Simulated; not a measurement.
## Si3N4 (P6_3/m): Ca_Si, q = +1

Wanted: the geometry of Ca_Si at charge +1 in Si3N4 (P6_3/m), and the states that it brings. We take a cell of 126 host atoms with 1 Si taken out and 1 Ca put in.

Program: an electronic-structure code. Level of theory: plane-wave PAW DFT, PBEsol; relaxation and single points of a defect supercell at fixed charge in a uniform background. Results are calculated unless marked as measured.

## (1) The structure

The cell holds 126 atoms: 53 Si, 72 N and 1 Ca. Cell: a = 13.206 Å, b = 13.206 Å, c = 8.731 Å, α = 90.0°, β = 90.0°, γ = 120.0°. It derives from Si3N4 (space group P6_3/m). Nearest the centre at fractional (0.353, 0.473, 0.583): Ca44 at 0.00 Å, N62 at 1.73 Å, N113 at 1.74 Å, N71 at 1.74 Å, N67 at 1.74 Å, Si86 at 2.91 Å, Si2 at 2.91 Å, Si56 at 3.00 Å. The cell carries charge +1.

Known beforehand: the electronic dielectric constant, (4.29, 4.29, 4.37), and the static one, (8.29, 8.29, 8.25), from a response run on this crystal (DFPT, PBEsol) at that run's own cell.

The cell's shortest repeat is 8.7 Å.

Spin is on, and the cell's moment is fixed at 1 μB.

## (2) Relaxation, PBEsol

Each atom starts 0.05 Å or so off its site in a random direction: a symmetric start keeps its symmetry, and would miss off-centre moves and Jahn–Teller distortions. Forces are taken at one point at (¼, ¼, ¼). The cell holds 1 electron fewer than the neutral one, with a uniform background that keeps it neutral on the whole. The electron count is odd, so at least one spin is unpaired; this run locks the moment at 1 μB.

The input, qp1_M1.relax/input.yaml:

```yaml
crystal:
  lattice:
    - [11.43668588, 6.60297367, 0.0]
    - [-11.43668588, 6.60297367, 0.0]
    - [0.0, 0.0, 2.91025578]
  atoms:
    - { symbol: Si, position: [0.01950046, 0.80655545, 0.75] }
    - { symbol: Si, position: [0.3528338, 0.47322211, 0.75] }
    - { symbol: Si, position: [0.68616713, 0.13988878, 0.75] }
    - { symbol: Si, position: [0.21294502, 0.01950046, 0.25] }
    - { symbol: Si, position: [0.54627835, 0.68616713, 0.25] }
    - { symbol: Si, position: [0.87961168, 0.3528338, 0.25] }
    - { symbol: Si, position: [0.13988878, 0.45372165, 0.25] }
    - { symbol: Si, position: [0.47322211, 0.12038832, 0.25] }
    - { symbol: Si, position: [0.80655545, 0.78705498, 0.25] }
    - { symbol: Si, position: [0.19344455, 0.21294502, 0.75] }
    - { symbol: Si, position: [0.52677789, 0.87961168, 0.75] }
    - { symbol: Si, position: [0.86011122, 0.54627835, 0.75] }
    - { symbol: Si, position: [0.12038832, 0.6471662, 0.75] }
    - { symbol: Si, position: [0.45372165, 0.31383287, 0.75] }
    - { symbol: Si, position: [0.78705498, 0.98049954, 0.75] }
    - { symbol: Si, position: [0.31383287, 0.86011122, 0.25] }
    - { symbol: Si, position: [0.6471662, 0.52677789, 0.25] }
    - { symbol: Si, position: [0.98049954, 0.19344455, 0.25] }
    - { symbol: "N", position: [0.0, 0.66666667, 0.75] }
    - { symbol: "N", position: [0.33333333, 0.33333333, 0.75] }
    - { symbol: "N", position: [0.66666667, 0.0, 0.75] }
    - { symbol: "N", position: [0.0, 0.33333333, 0.25] }
    - { symbol: "N", position: [0.33333333, 0.0, 0.25] }
    - { symbol: "N", position: [0.66666667, 0.66666667, 0.25] }
    - { symbol: "N", position: [0.21345843, 0.45653274, 0.75] }
    - { symbol: "N", position: [0.54679176, 0.12319941, 0.75] }
    - { symbol: "N", position: [0.8801251, 0.78986608, 0.75] }
    - { symbol: "N", position: [0.09025902, 0.8801251, 0.25] }
    - { symbol: "N", position: [0.42359235, 0.54679176, 0.25] }
    - { symbol: "N", position: [0.75692569, 0.21345843, 0.25] }
    - { symbol: "N", position: [0.12319941, 0.57640765, 0.25] }
    - { symbol: "N", position: [0.45653274, 0.24307431, 0.25] }
    - { symbol: "N", position: [0.78986608, 0.90974098, 0.25] }
    - { symbol: "N", position: [0.21013392, 0.09025902, 0.75] }
    - { symbol: "N", position: [0.54346726, 0.75692569, 0.75] }
    - { symbol: "N", position: [0.87680059, 0.42359235, 0.75] }
    - { symbol: "N", position: [0.1198749, 0.21013392, 0.25] }
    - { symbol: "N", position: [0.45320824, 0.87680059, 0.25] }
    - { symbol: "N", position: [0.78654157, 0.54346726, 0.25] }
    - { symbol: "N", position: [0.24307431, 0.78654157, 0.75] }
    - { symbol: "N", position: [0.57640765, 0.45320824, 0.75] }
    - { symbol: "N", position: [0.90974098, 0.1198749, 0.75] }
  supercell: [1, 1, 3]
  defects: [{ substitution: { at: 43, symbol: Ca } }]
total_charge: 1
basis:
  ecutwfc: 420
  xc_grid: 2
hamiltonian:
  xc: pbesol
  pseudopotentials: { kind: paw, paw: { folder: soft_1 }, xc_functional: pbe }
kpoints:
  mp_grid: { grid: [1, 1, 1], shift: [0.25, 0.25, 0.25] }
magnetization:
  spin_polarized: true
  initial_magnetization: 1
  spin_locking: { lock_magnetization: hard }
scf:
  occupations: { method: fixed }
  max_iter: 60
output:
  forces: true
  charged_corrections: { epsilon: [4.29, 4.29, 4.37], static_epsilon: [8.29, 8.29, 8.25] }
relax:
  f_tol: 0.02
  max_steps: 80
  random_displacement: { amplitude: 0.05, seed: 4466 }
checkpoint:
  write: "../qp1_M1.relax.run"
  compress: false
  write_wavefunctions: true
  write_every: 100000
```

Started as:

```console
$ dft run input.yaml --threads 4 --pin off --max-ram 15073MiB --backend cpu --events-out ev --progress --plain --runs-dir out
```

Numbers of over 12 decimals in the logs are rounded to 6 here.

What it wrote:

```text
[... repeated set-up lines and file paths are left out, and long positions are rounded to six places ...]
Engine: dft, x86_64-unknown-linux-gnu
Pseudopotentials: kind: paw
Pseudopotential: Si, paw, valence charge 4, recommended cutoff 420 eV (normal), soft_1/Si.paw
Pseudopotential: N, paw, valence charge 5, recommended cutoff 420 eV (normal), soft_1/N.paw
Pseudopotential: Ca, paw, valence charge 10, recommended cutoff 420 eV (normal), soft_1/Ca.paw
Functional definition: PBEsol
  exchange = pbesol_x
  correlation = pbesol_c
Crystal: 126 atoms, lattice volume = 1318.628 Å³
Basis set: ecut = 420 eV, 25805 PW (Γ), exchange–correlation on 180×180×120 points (8 copies of the dense FFT grid, shifted against one another)
Bands: 417, of which v1, the nominal top of the filled ones, is band 291 counted from 1 (290 counted from 0)
Symmetry: 1 space group operations
k-points: 1
Non-local potential: Si, projectors of the file, l = 0: 2, l = 1: 2, l = 2: 1
Non-local potential: N, projectors of the file, l = 0: 2, l = 1: 2, l = 2: 1
Non-local potential: Ca, projectors of the file, l = 0: 3, l = 1: 2, l = 2: 2
PAW form: soft (Blöchl's): semilocal exchange-correlation on the pseudo side does not see the compensation charge
PAW frozen core: Si, regenerated for the run's functional, and the local potential with it (the file was generated under x = pbe(κ = 0.804, μ = 0.219515), c = pbe(β = 0.066725))
PAW frozen core: N, regenerated for the run's functional, and the local potential with it (the file was generated under x = pbe(κ = 0.804, μ = 0.219515), c = pbe(β = 0.066725))
PAW frozen core: Ca, regenerated for the run's functional, and the local potential with it (the file was generated under x = pbe(κ = 0.804, μ = 0.219515), c = pbe(β = 0.066725))
PAW one-centre angular grid: Si, 110 points (default); XC on 64 Gauss nodes
PAW one-centre angular grid: N, 110 points (default); XC on 64 Gauss nodes
PAW one-centre angular grid: Ca, 110 points (default); XC on 64 Gauss nodes
Initial density: superposition of atomic densities (chi_scale 0.1, normalization cell, long waves kept (reshape's long-wave potential 0.37 eV rms))
Starting moments: Σ|m| = 1 μB on 126 of 126 sites
Initial wavefunctions: pseudopotential atomic-orbital guess
Functional: x = pbesol(κ = 0.804, μ = 0.123457), c = pbesol(β = 0.046)
SCF iter   1: F=—  HF=-62241.531172 eV  |F-HF|=—  |Δ(HF+E_count)|=         —  Δρ=7.54e-2 (↑7.54e-2 ↓7.50e-2)  dr2=3.77e2  dr2_m=4.12e-2  M=1.000 μB ∫|m|=1.011 μB  β_m=0.30  ethr=3.10e-3  ⟨swp⟩=7.0  Hψ=3908  notcnv=0  defer=244
preconditioner: auto → Resta (q_TF=auto, 2.380 Å⁻¹)  ε∞=3.6  [insulator: Δε(μ)=0.051 eV  Ē_g=15.246 eV  n_scr=282 (ndim 8)  ℏωp=24.5 eV  f_vac=0.008  ε∞_Penn≈3.6]
spin=Collinear: Resta preconditioning applied to the charge; magnetization (m = ρ↑ − ρ↓) channel mixes plain (no charge-response kernel on spin).
SCF iter   2: F=—  HF=-62154.806471 eV  |F-HF|=—  |Δ(HF+E_count)|=    8.67e1  Δρ=3.97e-2 (↑3.97e-2 ↓3.92e-2)  dr2=1.08e2  dr2_m=1.90e-2  M=1.000 μB ∫|m|=1.219 μB  β_m=0.45  ethr=3.10e-3  ⟨swp⟩=6.0  Hψ=1885  notcnv=0  defer=248
SCF iter   3: F=—  HF=-62130.386651 eV  |F-HF|=—  |Δ(HF+E_count)|=    2.44e1  Δρ=2.07e-2 (↑1.82e-2 ↓2.07e-2)  dr2=2.29e1  dr2_m=1.38e-1  M=1.000 μB ∫|m|=1.149 μB  β_m=0.46  ethr=3.10e-3  ⟨swp⟩=5.0  Hψ=1362  notcnv=0  defer=249
SCF iter   4: F=—  HF=-62127.006308 eV  |F-HF|=—  |Δ(HF+E_count)|=    3.38e0  Δρ=1.44e-2 (↑1.37e-2 ↓1.44e-2)  dr2=1.73e1  dr2_m=5.16e-2  M=1.000 μB ∫|m|=1.103 μB  β_m=0.50  ethr=3.10e-3  ⟨swp⟩=2.0  Hψ=1293  notcnv=0  defer=249
SCF iter   5: F=—  HF=-62127.430313 eV  |F-HF|=—  |Δ(HF+E_count)|=   4.24e-1  Δρ=1.07e-2 (↑9.00e-3 ↓1.07e-2)  dr2=9.12e0  dr2_m=5.15e-2  M=1.000 μB ∫|m|=1.119 μB  β_m=0.50  ethr=2.98e-3  ⟨swp⟩=4.0  Hψ=921  notcnv=0  defer=248
SCF iter   6: F=—  HF=-62126.717617 eV  |F-HF|=—  |Δ(HF+E_count)|=   7.13e-1  Δρ=6.21e-3 (↑5.19e-3 ↓6.21e-3)  dr2=4.14e0  dr2_m=1.50e-2  M=1.000 μB ∫|m|=1.097 μB  β_m=0.59  ethr=1.57e-3  ⟨swp⟩=2.5  Hψ=727  notcnv=0  defer=249
SCF iter   7: F=—  HF=-62126.609238 eV  |F-HF|=—  |Δ(HF+E_count)|=   1.08e-1  Δρ=8.05e-3 (↑8.05e-3 ↓7.01e-3)  dr2=6.61e0  dr2_m=5.98e-2  M=1.000 μB ∫|m|=1.464 μB  β_m=0.46  ethr=7.12e-4  ⟨swp⟩=2.5  Hψ=943  notcnv=0  defer=249
SCF iter   8: F=—  HF=-62126.351918 eV  |F-HF|=—  |Δ(HF+E_count)|=   2.57e-1  Δρ=4.13e-3 (↑4.13e-3 ↓3.41e-3)  dr2=1.64e0  dr2_m=3.06e-2  M=1.000 μB ∫|m|=1.422 μB  β_m=0.41  ethr=7.12e-4  ⟨swp⟩=2.0  Hψ=723  notcnv=0  defer=249
SCF iter   9: F=—  HF=-62126.230121 eV  |F-HF|=—  |Δ(HF+E_count)|=   1.22e-1  Δρ=2.95e-3 (↑2.72e-3 ↓2.95e-3)  dr2=9.10e-1  dr2_m=2.86e-2  M=1.000 μB ∫|m|=1.202 μB  β_m=0.50  ethr=2.83e-4  ⟨swp⟩=3.0  Hψ=595  notcnv=0  defer=249
SCF iter  10: F=—  HF=-62126.155664 eV  |F-HF|=—  |Δ(HF+E_count)|=   7.45e-2  Δρ=2.74e-3 (↑1.77e-3 ↓2.74e-3)  dr2=5.46e-1  dr2_m=1.20e-2  M=1.000 μB ∫|m|=1.338 μB  β_m=0.46  ethr=1.57e-4  ⟨swp⟩=5.0  Hψ=1052  notcnv=0  defer=249
SCF iter  11: F=—  HF=-62126.126196 eV  |F-HF|=—  |Δ(HF+E_count)|=   2.95e-2  Δρ=1.71e-3 (↑1.49e-3 ↓1.71e-3)  dr2=1.30e-1  dr2_m=1.28e-2  M=1.000 μB ∫|m|=1.519 μB  β_m=0.45  ethr=9.40e-5  ⟨swp⟩=2.5  Hψ=855  notcnv=0  defer=249
SCF iter  12: F=—  HF=-62126.122664 eV  |F-HF|=—  |Δ(HF+E_count)|=   3.53e-3  Δρ=1.25e-3 (↑1.25e-3 ↓7.33e-4)  dr2=6.92e-2  dr2_m=5.90e-3  M=1.000 μB ∫|m|=1.613 μB  β_m=0.55  ethr=2.24e-5  ⟨swp⟩=3.0  Hψ=1102  notcnv=0  defer=249
SCF iter  13: F=—  HF=-62126.129178 eV  |F-HF|=—  |Δ(HF+E_count)|=   6.51e-3  Δρ=1.17e-3 (↑1.17e-3 ↓1.09e-3)  dr2=1.23e-1  dr2_m=3.48e-3  M=1.000 μB ∫|m|=1.475 μB  β_m=0.42  ethr=1.19e-5  ⟨swp⟩=4.0  Hψ=1113  notcnv=0  defer=249
SCF iter  14: F=—  HF=-62126.121970 eV  |F-HF|=—  |Δ(HF+E_count)|=   7.21e-3  Δρ=4.24e-4 (↑4.24e-4 ↓3.77e-4)  dr2=9.35e-3  dr2_m=9.97e-4  M=1.000 μB ∫|m|=1.583 μB  β_m=0.43  ethr=1.19e-5  ⟨swp⟩=3.0  Hψ=1028  notcnv=0  defer=249
SCF iter  15: F=—  HF=-62126.122831 eV  |F-HF|=—  |Δ(HF+E_count)|=   8.61e-4  Δρ=7.39e-4 (↑7.39e-4 ↓2.85e-4)  dr2=2.86e-2  dr2_m=1.57e-3  M=1.000 μB ∫|m|=1.708 μB  β_m=0.41  ethr=1.61e-6  ⟨swp⟩=2.5  Hψ=1418  notcnv=0  defer=249  recentre
SCF iter  16: F=—  HF=-62126.122110 eV  |F-HF|=—  |Δ(HF+E_count)|=   7.22e-4  Δρ=4.40e-4 (↑4.40e-4 ↓2.13e-4)  dr2=1.02e-2  dr2_m=4.77e-4  M=1.000 μB ∫|m|=1.598 μB  β_m=0.33  ethr=1.61e-6  ⟨swp⟩=2.5  Hψ=898  notcnv=0  defer=249
SCF iter  17: F=—  HF=-62126.122063 eV  |F-HF|=—  |Δ(HF+E_count)|=   4.65e-5  Δρ=2.24e-4 (↑2.01e-4 ↓2.24e-4)  dr2=2.35e-3  dr2_m=3.11e-4  M=1.000 μB ∫|m|=1.632 μB  β_m=0.33  ethr=1.61e-6  ⟨swp⟩=1.5  Hψ=592  notcnv=0  defer=249
[...]
SCF iter   7: F=—  HF=-62137.912483 eV  |F-HF|=—  |Δ(HF+E_count)|=   4.78e-4  Δρ=2.72e-5 (↑2.72e-5 ↓2.47e-5)  dr2=1.59e-5  dr2_m=2.73e-6  M=1.000 μB ∫|m|=2.253 μB  β_m=0.47  ethr=9.47e-9  ⟨swp⟩=2.0  Hψ=1170  notcnv=0  defer=243
SCF iter   8: F=—  HF=-62137.912486 eV  |F-HF|=—  |Δ(HF+E_count)|=   2.92e-6  Δρ=1.06e-5 (↑9.46e-6 ↓1.06e-5)  dr2=2.70e-6  dr2_m=7.55e-7  M=1.000 μB ∫|m|=2.252 μB  β_m=0.51  ethr=2.74e-9  ⟨swp⟩=2.0  Hψ=1172  notcnv=0  defer=243
SCF iter   9: F=—  HF=-62137.912486 eV  |F-HF|=—  |Δ(HF+E_count)|=   6.36e-7  Δρ=7.06e-6 (↑4.85e-6 ↓7.06e-6)  dr2=8.47e-7  dr2_m=2.90e-7  M=1.000 μB ∫|m|=2.253 μB  β_m=0.64  ethr=4.65e-10  ⟨swp⟩=2.0  Hψ=1169  notcnv=0  defer=243
SCF iter  10: F=—  HF=-62137.912487 eV  |F-HF|=—  |Δ(HF+E_count)|=   4.14e-7  Δρ=4.64e-6 (↑4.64e-6 ↓3.59e-6)  dr2=1.03e-6  dr2_m=5.79e-8  M=1.000 μB ∫|m|=2.253 μB  β_m=0.54  ethr=1.46e-10  ⟨swp⟩=2.0  Hψ=1170  notcnv=0  defer=243
SCF iter  11: F=—  HF=-62137.912487 eV  |F-HF|=—  |Δ(HF+E_count)|=   3.46e-8  Δρ=2.37e-6 (↑2.23e-6 ↓2.37e-6)  dr2=2.43e-7  dr2_m=2.68e-8  M=1.000 μB ∫|m|=2.252 μB  β_m=0.47  ethr=1.46e-10  ⟨swp⟩=2.0  Hψ=1025  notcnv=0  defer=243
SCF iter  12: F=—  HF=-62137.912487 eV  |F-HF|=—  |Δ(HF+E_count)|=   2.74e-9  Δρ=2.10e-6 (↑2.10e-6 ↓1.76e-6)  dr2=2.03e-7  dr2_m=2.42e-8  M=1.000 μB ∫|m|=2.253 μB  β_m=0.41  ethr=1.72e-11  ⟨swp⟩=3.5  Hψ=2154  notcnv=0
iter 13 did not close the SCF: its close was put off for a magnetic moment that had not settled (scf_convergence_deferred on its scf_iter line)
SCF iter  13: F=-62137.912487 eV  HF=-62137.912487 eV  |F-HF|=3.01e-9  |Δ(HF+E_count)|=  4.58e-10  Δρ=7.50e-7 (↑7.50e-7 ↓7.16e-7)  dr2=8.26e-9  dr2_m=4.43e-9  M=1.000 μB ∫|m|=2.253 μB  β_m=0.62  ethr=1.72e-11  ⟨swp⟩=2.0  Hψ=2211  notcnv=0
iter 14 did not close the SCF: its close was put off for a magnetic moment that had not settled (scf_convergence_deferred on its scf_iter line)
SCF iter  14: F=-62137.912487 eV  HF=-62137.912487 eV  |F-HF|=2.79e-8  |Δ(HF+E_count)|=   9.53e-9  Δρ=8.76e-7 (↑3.78e-7 ↓8.76e-7)  dr2=3.27e-8  dr2_m=2.49e-9  M=1.000 μB ∫|m|=2.253 μB  β_m=0.62  ethr=1.42e-12  ⟨swp⟩=1.0  Hψ=2013  notcnv=0
iter 15 did not close the SCF: its close was put off for a magnetic moment that had not settled (scf_convergence_deferred on its scf_iter line)
SCF iter  15: F=-62137.912487 eV  HF=-62137.912487 eV  |F-HF|=3.01e-8  |Δ(HF+E_count)|=  5.46e-10  Δρ=6.28e-7 (↑6.17e-7 ↓6.28e-7)  dr2=3.38e-8  dr2_m=1.72e-9  M=1.000 μB ∫|m|=2.253 μB  β_m=0.49  ethr=1.42e-12  ⟨swp⟩=1.0  Hψ=1870  notcnv=0
SCF iter  16: F=-62137.912487 eV  HF=-62137.912487 eV  |F-HF|=5.37e-9  |Δ(HF+E_count)|=  6.91e-10  Δρ=3.15e-7 (↑3.15e-7 ↓2.67e-7)  dr2=6.32e-9  dr2_m=4.66e-10  M=1.000 μB ∫|m|=2.253 μB  ethr=1.42e-12  ⟨swp⟩=1.0  Hψ=1851  notcnv=0
SCF 11 converged in 16 iterations: F = -62137.912487 eV  dr2 = 6.32e-9
relax step  11: F+E_penalty+E_count = -62137.91248657 eV  Δ(F+E_penalty+E_count) = -4.869e-4 eV  max|allowed force component| = 5.194e-3 eV/Å  Δτ_max = 0.0155 Å  (16 SCF iters, accepted)
NSCF: frozen V_eff on 1 k-points
the band table was solved once a step of the walk had ended and its energy, with any forces and stress, was formed, with the checks that follow a solve (4336 applications of the Hamiltonian). They found nothing against the state; [...]
SCF converged after 16 iterations
Stability checked in part: among states of this total moment the steps that led to this state did not find it unstable. No probe was made; neither looks for a lower state of another moment (fixed_total_moment; see scf.lower_state_search)
Magnetization: 1.0000 μB (291.0000 up, 290.0000 down)
Absolute magnetization: 2.2576 μB (∫|ρ↑−ρ↓|, with the PAW one-centre terms)
Spin contamination: 0.6777 ħ² per cell (⟨S²⟩ above its minimum at these occupations)
Per-site moments (μB) at R_I (Å): [(0.000253347, 0.711419), (0.000432973, 0.682146), (3.261561280934329e-5, 0.708331), [... 123 left out ...]
Free energy (F): -62137.912487 eV
Harris-Foulkes:  -62137.912487 eV  (|F-HF|=5.37e-9)
Internal energy: -62137.912487 eV  (E = F + TS)
E sigma→0 (E₀):  -62137.912487 eV
Fermi energy:    7.910358 (↑ 7.910358, ↓ 7.889748) eV
--- Per-component energies (eV) ---
  E_band       = 384.241930
  E_kinetic    = 12166.007541
  E_local      = -18940.974744  (includes V_loc(G=0)·N_el)
  E_nonlocal   = 3749.755473
  E_hartree    = 6657.099933
  E_xc         = -7439.840481
  E_vxc        = -8235.269199  (∫ρ·V_xc dr)
  E_paw        = -36141.752368  (= ΣΔE_a)
  E_vpaw       = -1669.541561  (= ΣTr[D̂ρ^β])
  E_aug_tail   = 0.064674  (compensation charges beyond the density's cutoff)
  E_ewald      = -22192.087140
  E_core_change = 3.814626  (= ΣΔE_core)
  E_smearing   = -0.000000  (= −TS)
  E_closure    = -0.000000  (closes the sum)
  E_deformation_potential = 16.416498  (in the stress; not in F)
  Σ components = -62137.912487   (vs F -62137.912487, Δ=0.00e0)
--- Forces (eV/Å), atoms counted from 1 ---
  atom   1  Si     0.00126024     0.00002612    -0.00106271
  atom   2  Si     0.00313624     0.00173751     0.00034525
  [... 41 atoms left out ...]
  atom  44  Ca    -0.00265873     0.00096032    -0.00232252
  [... 2 atoms left out ...]
  atom  47  Si     0.00323190     0.00101516     0.00070431
  [... 4 atoms left out ...]
  atom  52  Si     0.00213874     0.00105177    -0.00130189
  [... 3 atoms left out ...]
  atom  56  Si     0.00395382    -0.00212127    -0.00122168
  [... 5 atoms left out ...]
  atom  62  N     -0.00282629    -0.00185172     0.00167437
  [... 4 atoms left out ...]
  atom  67  N     -0.00202568     0.00285970    -0.00058068
  [... 3 atoms left out ...]
  atom  71  N     -0.00499088    -0.00460583    -0.00045848
  [... 14 atoms left out ...]
  atom  86  Si     0.00249943    -0.00147200     0.00073360
  [... 26 atoms left out ...]
  atom 113  N     -0.00009493     0.00460803    -0.00402263
  [... 13 atoms left out ...]
  max |Σ_I F_I| component: 6.34e-5 eV/Å
--- Charged-cell corrections in eV (Makov–Payne, q = +1.000 e, ε = [8.290, 8.290, 8.250]) ---
  F (periodic)     = -62137.912487  (uncorrected; the corrections below are reported, never added to it)
  E_corr1          = +0.218289  (monopole, q²α_M/2ε̄L, of the cell on which ε is isotropic)
  F Makov-Payne    = -62137.694197  (F + E_corr1; no measured alignment; for a localised charge, not one spread in a band: unchecked)
  no potential alignment in this run, which stands beside a crystal: run the host's input off dft write-host-input, and read the two finished runs by dft place-levels (neither reads a slab, a wire or a sheet, whose cell leaves a vacuum)
--- Band table (eV) ---
  k-point 0 ↑: bands = ["-28.8436", "-10.6898", "-10.5782", "-10.3727", [... 409 left out ...] "17.1499", "17.1756", "17.1902", "17.2307"]
  k-point 0 ↓: bands = ["-28.8156", "-10.6026", "-10.5396", "-10.3670", [... 409 left out ...] "17.1552", "17.1793", "17.1944", "17.2346"]
--- Relaxed structure (11 steps of the walk, 8 accepted, 0 SCFs on fresh bases) ---
  F+E_penalty+E_count = -62137.91248657 eV   max|allowed force component| = 5.194e-3 eV/Å
  atoms:
    - { symbol: Si, position: [0.017638, 0.804515, 0.247857] }
    - { symbol: Si, position: [0.353006, 0.479118, 0.245595] }
    [... 41 atoms left out ...]
    - { symbol: Ca, position: [0.363440, 0.457972, 0.578174] }
    [... 2 atoms left out ...]
    - { symbol: Si, position: [0.553663, 0.695056, 0.411945] }
    [... 4 atoms left out ...]
    - { symbol: Si, position: [0.179039, 0.193296, 0.584886] }
    [... 3 atoms left out ...]
    - { symbol: Si, position: [0.462877, 0.304628, 0.585711] }
    [... 5 atoms left out ...]
    - { symbol: N, position: [0.324949, 0.280959, 0.589356] }
    [... 4 atoms left out ...]
    - { symbol: N, position: [0.194954, 0.451138, 0.583225] }
    [... 3 atoms left out ...]
    - { symbol: N, position: [0.437032, 0.564221, 0.385284] }
    [... 14 atoms left out ...]
    - { symbol: Si, position: [0.353243, 0.478637, 0.917498] }
    [... 26 atoms left out ...]
    - { symbol: N, position: [0.436966, 0.560349, 0.775585] }
    [... 13 atoms left out ...]
```

Wall time 22 min (4 threads of Intel Xeon Platinum 8259CL at 2.50GHz (Skylake/Cascade Lake), shared host); peak memory 5.7 GiB; 84 min of CPU time.

Step by step:

```
step  energy less that of the first step (eV)  largest force component (eV/Å)
   1                                   0.0000                          9.9163
   2                                  -7.5140                          5.6635
   3                                 -10.5952                          3.5731
   4                                 -11.7296                          0.3234
   5                                 -11.6092                          0.4712
   6                                 -11.7773                          0.2046
   7                                 -11.7735                          0.2097
   8                                 -11.7883                          0.0743
   9                                 -11.7894                          0.0248
  10                                 -11.7880                          0.0568
  11                                 -11.7899                          0.0052
```

Relaxation steps 5, 7, 10 were tried and not accepted.

The atoms that moved most (Å, from the sites as typed, ahead of the random displacement, the mean shift of all atoms taken out):

```csv
atom,dx,dy,dz,length
N62,0.503,-0.396,0.049,0.642
N71,-0.046,0.209,-0.277,0.350
Ca44,0.295,-0.026,-0.048,0.300
N76,0.010,-0.291,-0.004,0.291
N113,-0.003,0.183,0.220,0.286
Si52,0.060,-0.220,0.010,0.228
N67,-0.150,-0.153,-0.004,0.215
Si56,0.210,0.004,0.018,0.210
```

The largest force component ends at 0.0052 eV/Å, within the tolerance of 0.02 eV/Å. The energy fell by 11.79 eV, counted from the randomly displaced start.

Neighbours of Ca44 at the end:

```csv
atom,distance (Å)
N71,2.094
N113,2.104
N62,2.132
N67,2.182
N83,2.746
Si56,2.914
Si2,2.927
Si86,2.984
```

[end of part 1 of 2]

[Logs are printed without paths, hosts, clocks, repeated set-up lines and the standing remarks that a program may print on its own settings, such as how far it seeks lower states.]

[Hosts, paths, dates, database ids (printed as entryN), source tags and the programs' standing remarks are cut or masked in the printed files.]

[A defect's name tells the site on which it was built; relaxed atoms can leave that site.]

[For some hosts the program warned that the k-mesh of the response run may be too coarse for force constants and the static dielectric constant; such warnings are not shown here.]
